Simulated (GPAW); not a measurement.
## Quasiparticle gap of MgO (P6_3mc) in GPAW

Wanted: ground state, empty states, screening and self-energy for MgO (P6_3mc).

Calculated with GPAW 26.7.0; LDA and many-body steps on it, plane waves.

This is a report of a sequence of runs, with most program output left out.

## (1) The structure

The structure is hexagonal, space group P6_3mc (No. 186). The conventional cell has a = 3.308 Å, b = 3.308 Å, c = 4.983 Å, α = 90.00°, β = 90.00°, γ = 120.00°. Nearest to Mg lie 4 O at 1.97 to 1.99 Å. O has 4 Mg at 1.97 to 1.99 Å nearest. Farther neighbours and most contacts between anions are not listed.

The cell and positions are those that the Materials Project relaxed with its own functionals (PBE, PBE+U or r2SCAN), kept fixed. This is not the form that MgO usually takes at ambient conditions.

## (2) Ground state

This step: GPAW 26.7.0; DFT, LDA, plane waves, PAW.

The ground-state density comes first.

File run.py:

```python
import json
import numpy as np
from gpaw.mpi import world
from ase import Atoms
from gpaw import GPAW, PW, FermiDirac

atoms = Atoms(['Mg', 'Mg', 'O', 'O'],
    cell=[[3.3077869865, 0.0000000000, 0.0000000000],
      [-1.6538934933, 2.8646275606, 0.0000000000],
      [0.0000000000, 0.0000000000, 4.9828816700]],
    scaled_positions=[[0.3333333333, 0.6666666667, 0.0021597400],
      [0.6666666667, 0.3333333333, 0.5021597400],
      [0.3333333333, 0.6666666667, 0.4024402600],
      [0.6666666667, 0.3333333333, 0.9024402600]],
    pbc=(True, True, True))
calc = GPAW(mode=PW(600),
    xc='LDA',
    kpts={'size': (9, 9, 6), 'gamma': True},
    occupations=FermiDirac(0.001),
    nbands=-8,
    convergence={'density': 1e-6, 'bands': -3},
    maxiter=100,
    txt='gs.txt')
atoms.calc = calc
res = {'energy': atoms.get_potential_energy()}
kpts = calc.get_ibz_k_points()
res['kpts'] = kpts
res['eigenvalues'] = [calc.get_eigenvalues(kpt=k) for k in range(len(kpts))]
res['n_electrons'] = calc.get_number_of_electrons()
calc.write('gs.gpw')

if world.rank == 0:
    with open('result.json', 'w') as f:
        json.dump(res, f, default=lambda x: x.tolist())
```

Command:

```bash
$ mpirun -n 4 gpaw python run.py
```

Wall time 12 s (4 MPI ranks of Arm Neoverse V1, shared host); peak memory 0.8 GiB.

This step gave:

```
total energy               : -26.44 eV
gap                        : 3.366 eV
k of the valence top       : 0, 0, 0
k of the conduction bottom : 0, 0, 0
least direct gap           : 3.366 eV
```

The gap is direct, at Γ.

## (3) Bands along the symmetry lines

The cheap functional maps the bands first; the places of the edges decide which points the dearer methods must see.

File run.py:

```python
import json
import numpy as np
from gpaw.mpi import world
from gpaw import GPAW

path = [[0.000000, 0.000000, 0.000000],
    [0.062500, 0.000000, 0.000000],
    [0.125000, 0.000000, 0.000000],
    [0.187500, 0.000000, 0.000000],
    [0.250000, 0.000000, 0.000000],
    [0.312500, 0.000000, 0.000000],
    [0.375000, 0.000000, 0.000000],
    [0.437500, 0.000000, 0.000000],
    [0.500000, 0.000000, 0.000000],
    [0.479167, 0.041667, 0.000000],
    [0.458333, 0.083333, 0.000000],
    [0.437500, 0.125000, 0.000000],
    [0.416667, 0.166667, 0.000000],
    [0.395833, 0.208333, 0.000000],
    [0.375000, 0.250000, 0.000000],
    [0.354167, 0.291667, 0.000000],
    [0.333333, 0.333333, 0.000000],
    [0.291667, 0.291667, 0.000000],
    [0.250000, 0.250000, 0.000000],
    [0.208333, 0.208333, 0.000000],
    [0.166667, 0.166667, 0.000000],
    [0.125000, 0.125000, 0.000000],
    [0.083333, 0.083333, 0.000000],
    [0.041667, 0.041667, 0.000000],
    [0.000000, 0.000000, 0.000000],
    [0.000000, 0.000000, 0.062500],
    [0.000000, 0.000000, 0.125000],
    [0.000000, 0.000000, 0.187500],
    [0.000000, 0.000000, 0.250000],
    [0.000000, 0.000000, 0.312500],
    [0.000000, 0.000000, 0.375000],
    [0.000000, 0.000000, 0.437500],
    [0.000000, 0.000000, 0.500000],
    [0.062500, 0.000000, 0.500000],
    [0.125000, 0.000000, 0.500000],
    [0.187500, 0.000000, 0.500000],
    [0.250000, 0.000000, 0.500000],
    [0.312500, 0.000000, 0.500000],
    [0.375000, 0.000000, 0.500000],
    [0.437500, 0.000000, 0.500000],
    [0.500000, 0.000000, 0.500000],
    [0.479167, 0.041667, 0.500000],
    [0.458333, 0.083333, 0.500000],
    [0.437500, 0.125000, 0.500000],
    [0.416667, 0.166667, 0.500000],
    [0.395833, 0.208333, 0.500000],
    [0.375000, 0.250000, 0.500000],
    [0.354167, 0.291667, 0.500000],
    [0.333333, 0.333333, 0.500000],
    [0.291667, 0.291667, 0.500000],
    [0.250000, 0.250000, 0.500000],
    [0.208333, 0.208333, 0.500000],
    [0.166667, 0.166667, 0.500000],
    [0.125000, 0.125000, 0.500000],
    [0.083333, 0.083333, 0.500000],
    [0.041667, 0.041667, 0.500000],
    [0.000000, 0.000000, 0.500000],
    [0.500000, 0.000000, 0.500000],
    [0.500000, 0.000000, 0.437500],
    [0.500000, 0.000000, 0.375000],
    [0.500000, 0.000000, 0.312500],
    [0.500000, 0.000000, 0.250000],
    [0.500000, 0.000000, 0.187500],
    [0.500000, 0.000000, 0.125000],
    [0.500000, 0.000000, 0.062500],
    [0.500000, -0.000000, 0.000000],
    [0.333333, 0.333333, 0.500000],
    [0.333333, 0.333333, 0.437500],
    [0.333333, 0.333333, 0.375000],
    [0.333333, 0.333333, 0.312500],
    [0.333333, 0.333333, 0.250000],
    [0.333333, 0.333333, 0.187500],
    [0.333333, 0.333333, 0.125000],
    [0.333333, 0.333333, 0.062500],
    [0.333333, 0.333333, 0.000000]]
calc = GPAW('gs.gpw').fixed_density(kpts=path,
    symmetry='off',
    nbands=26,
    convergence={'bands': 22},
    txt='bands.txt')
res = {}
kpts = calc.get_ibz_k_points()
res['kpts'] = kpts
res['eigenvalues'] = [calc.get_eigenvalues(kpt=k) for k in range(len(kpts))]
res['n_electrons'] = calc.get_number_of_electrons()

if world.rank == 0:
    with open('result.json', 'w') as f:
        json.dump(res, f, default=lambda x: x.tolist())
```

Command:

```bash
$ mpirun -n 4 gpaw python run.py
```

Run time: 12 s. Hardware: 4 MPI ranks; peak memory 0.85 GiB.

Numbers from this step:

```
gap                        : 3.366 eV
k of the valence top       : 0, 0, 0
k of the conduction bottom : 0, 0, 0
least direct gap           : 3.366 eV
```

The gap is 3.366 eV, as in the run before at this level.

The electronic bands at the labelled points (eV, zero at the top of the highest filled band):

| point | band 13 | band 14 | band 15 | band 16 | band 17 | band 18 | band 19 | band 20 |
| --- | --- | --- | --- | --- | --- | --- | --- | --- |
| Γ | -0.80 | -0.45 | -0.45 | 0.00 | 3.37 | 8.33 | 10.17 | 13.84 |
| halfway | -1.53 | -1.10 | -0.47 | -0.25 | 5.45 | 9.13 | 9.83 | 10.99 |
| M | -1.80 | -1.34 | -0.86 | -0.53 | 7.59 | 7.90 | 9.06 | 10.55 |
| halfway | -1.74 | -1.58 | -0.95 | -0.88 | 7.86 | 8.13 | 9.24 | 10.49 |
| K | -2.00 | -1.32 | -1.24 | -1.24 | 8.11 | 8.16 | 9.96 | 9.96 |
| halfway | -1.84 | -1.09 | -0.66 | -0.33 | 5.95 | 8.99 | 10.21 | 10.51 |
| Γ | -0.80 | -0.45 | -0.45 | 0.00 | 3.37 | 8.33 | 10.17 | 13.84 |
| halfway | -0.76 | -0.76 | -0.51 | -0.51 | 4.26 | 7.43 | 11.13 | 13.89 |
| A | -0.63 | -0.63 | -0.63 | -0.63 | 5.87 | 5.87 | 12.99 | 12.99 |
| halfway | -0.82 | -0.82 | -0.80 | -0.80 | 6.78 | 6.78 | 11.36 | 11.36 |
| L | -0.96 | -0.96 | -0.74 | -0.74 | 7.19 | 7.19 | 10.62 | 10.62 |
| halfway | -1.57 | -1.57 | -0.49 | -0.49 | 7.67 | 7.67 | 10.31 | 10.31 |
| H | -2.16 | -2.16 | -0.40 | -0.40 | 8.29 | 8.29 | 9.73 | 9.73 |
| halfway | -1.10 | -1.10 | -0.66 | -0.66 | 7.02 | 7.02 | 11.11 | 11.11 |
| A | -0.63 | -0.63 | -0.63 | -0.63 | 5.87 | 5.87 | 12.99 | 12.99 |
| jump to L | -0.96 | -0.96 | -0.74 | -0.74 | 7.19 | 7.19 | 10.62 | 10.62 |
| halfway | -1.38 | -1.23 | -0.66 | -0.60 | 7.28 | 7.49 | 9.99 | 10.63 |
| M | -1.80 | -1.34 | -0.86 | -0.53 | 7.59 | 7.90 | 9.06 | 10.55 |
| jump to H | -2.16 | -2.16 | -0.40 | -0.40 | 8.29 | 8.29 | 9.73 | 9.73 |
| halfway | -2.44 | -1.59 | -0.73 | -0.73 | 8.18 | 8.27 | 9.85 | 9.85 |
| K | -2.00 | -1.32 | -1.24 | -1.24 | 8.11 | 8.16 | 9.96 | 9.96 |

## (4) Empty states on the mesh, 3×3×4 mesh, 66 bands

The sums over transitions need many empty states on a uniform mesh; this step solves for them.

File run.py:

```python
import json
import numpy as np
from gpaw.mpi import world
from gpaw import GPAW

calc = GPAW('gs.gpw').fixed_density(kpts={'size': (3, 3, 4), 'gamma': True},
    nbands=77,
    convergence={'bands': 66},
    txt='nscf.txt')
calc.write('full.gpw', mode='all')
res = {}
kpts = calc.get_ibz_k_points()
res['kpts'] = kpts
res['eigenvalues'] = [calc.get_eigenvalues(kpt=k) for k in range(len(kpts))]
res['n_electrons'] = calc.get_number_of_electrons()

if world.rank == 0:
    with open('result.json', 'w') as f:
        json.dump(res, f, default=lambda x: x.tolist())
```

Command:

```bash
$ mpirun -n 4 gpaw python run.py
```

Wall time 12 s (4 MPI ranks); peak memory 0.75 GiB; 48 s of CPU time.

This step gave:

- gap: 3.366 eV
- k of the valence top: 0, 0, 0
- k of the conduction bottom: 0, 0, 0
- least direct gap: 3.366 eV
- k points computed: 10
- lowest point of the top converged band, above the valence top: 52.7613 eV

On this mesh the gap is 3.366 eV.

## (5) Screening and self-energy, 3×3×4 mesh, 56 bands, screening to 65 eV

G0W0 replaces the xc potential by the self-energy, built once from these orbitals. Only a window of levels is corrected, while the sums run over the empty bands that the input names.

This step: G0W0 on LDA, plane waves, PAW.

File run.py:

```python
import json
import numpy as np
from gpaw.mpi import world
from gpaw.response.g0w0 import G0W0

gw = G0W0('full.gpw',
    filename='gw',
    kpts=[0],
    bands=(14, 18),
    ecut=65,
    nbands=56,
    integrate_gamma='WS',
    ppa=True)
gw.calculate()
res = {mode: {k: v for k, v in r.items() if k != 'sigma_eskwn'}
       for mode, r in gw.all_results.items()}

if world.rank == 0:
    with open('result.json', 'w') as f:
        json.dump(res, f, default=lambda x: x.tolist())
```

Command:

```bash
$ mpirun -n 4 gpaw python run.py
```

Run time: 11 s. Hardware: 4 MPI ranks; peak memory 1 GiB.

Numbers from this step:

```
G0W0 gap on the points computed              : 5.307 eV
least direct G0W0 gap on the computed points : 5.307 eV
Z at the valence top                         : 0.7930
Z at the conduction bottom                   : 0.8529
starting gap on the mesh                     : 3.366 eV
k of the valence top                         : 0, 0, 0
k of the conduction bottom                   : 0, 0, 0
```

The gap on the mesh goes from 3.37 eV to 5.31 eV, a correction of +1.94 eV.

Limits: finite bands, cutoff and mesh; coarse k mesh. v1 is the top filled band, c1 the lowest empty one. Levels before and after the correction, in eV, zero at the valence-band top of each column:

```csv
,conduction bottom,valence top
Kohn-Sham,3.37,0.00
G0W0,5.31,0.00
```

```csv
,level,energy (eV)
Kohn-Sham,Γ v2,-0.455
Kohn-Sham,Γ v1,0.000
Kohn-Sham,Γ c1,3.366
Kohn-Sham,Γ c2,8.329
G0W0,Γ v2,-0.580
G0W0,Γ v1,0.000
G0W0,Γ c1,5.307
G0W0,Γ c2,10.758
```

## (6) Where the time went

Times are wall times on 4 MPI ranks of Arm Neoverse V1, shared host, good to a factor of about two.

| step | time | share | memory (GiB) |
| --- | --- | --- | --- |
| ground state | 12 s | 25 % | 0.8 |
| bands along the symmetry lines | 12 s | 25 % | 0.85 |
| empty states on the mesh | 12 s | 26 % | 0.75 |
| screening and self-energy | 11 s | 24 % | 1.0 |

## (7) What came out

- LDA gap: 3.37 eV, direct
- G0W0 gap on the mesh: 5.31 eV
- GW settings: 3×3×4 mesh, 56 bands, screening to 65 eV, Godby-Needs plasmon pole
- known limits: not at the basis limit; coarse k mesh

**Reading.** G0W0 moves the gap on the mesh from 3.37 eV to 5.31 eV (+1.94 eV), with Z of 0.79 and 0.85 at the edges. Only 1 of the mesh's irreducible points was corrected, so a valley elsewhere could overtake. Bands and cutoff are finite, so the gap is not at the basis limit. The miss can reach some tenths of an eV and take either sign; the mesh is an error of its own. These stock PAW sets were not made for GW. In the G0W0 run levels were corrected at 1 k point alone, so a gap called «on the mesh» is the least over those, and an edge elsewhere would be missed. The 3×3×4 mesh is coarse for this cell, which bears on the long-range parts of exchange and screening.

[Paths, hosts, dates, memory and timing lines, banners, echoed tables and standing remarks are left out of the program output.]

[Logs are printed without paths, hosts, clocks, repeated set-up lines and the standing remarks that a program may print on its own settings, such as how far it seeks lower states.]

[Runs of the session that timed out or met a known fault of the program may be left out.]

[Hosts, paths, dates, database ids (printed as entryN), source tags and the programs' standing remarks are cut or masked in the printed files.]
